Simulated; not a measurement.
Below: the resistivity against temperature of YCu (Pm-3m), space group Pm-3m.

Method: DFT PBEsol, scalar-relativistic, plane waves, PAW; PAW set soft_1. Run with cutoff 420 eV, 6×6×6 k-mesh, Methfessel-Paxton occupations, smearing width 0.2 eV, 12×12×12 scattering mesh, 2×2×2 q-mesh, PAW set soft 1. The resistivity is not converged: the component that moves most changes by 12 % between the two finest meshes at 300 K.

Phonon-limited, linearised Boltzmann equation on a 12x12x12 mesh. The resistivity, along x by temperature:

```csv
temperature (K),"resistivity, along x (μΩ cm)"
20,0.0860
50,1.50
77,3.35
100,4.96
150,8.32
200,11.5
300,17.8
400,23.9
600,36.2
800,48.6
```

**Question.** Describe the result.

The resistivity, along x is 17.8 μΩ cm at 300 K, going as T^1.0 above 200 K. Above the Debye range the phonon population grows as T, and so does the scattering: the resistivity is close to linear in T.

The run (DFPT phonons and electron-phonon coupling, PBEsol, YCu, 2 atoms, k-mesh 6×6×6, cutoff 420 eV, q-mesh 2×2×2, dense mesh 12×12×12) took 29 s on 4 threads of Arm Neoverse V2, shared host.

[Logs are printed without paths, hosts, clocks, repeated set-up lines and the standing remarks that a program may print on its own settings, such as how far it seeks lower states.]

[Hosts, paths, dates, database ids (printed as entryN), source tags and the programs' standing remarks are cut or masked in the printed files.]
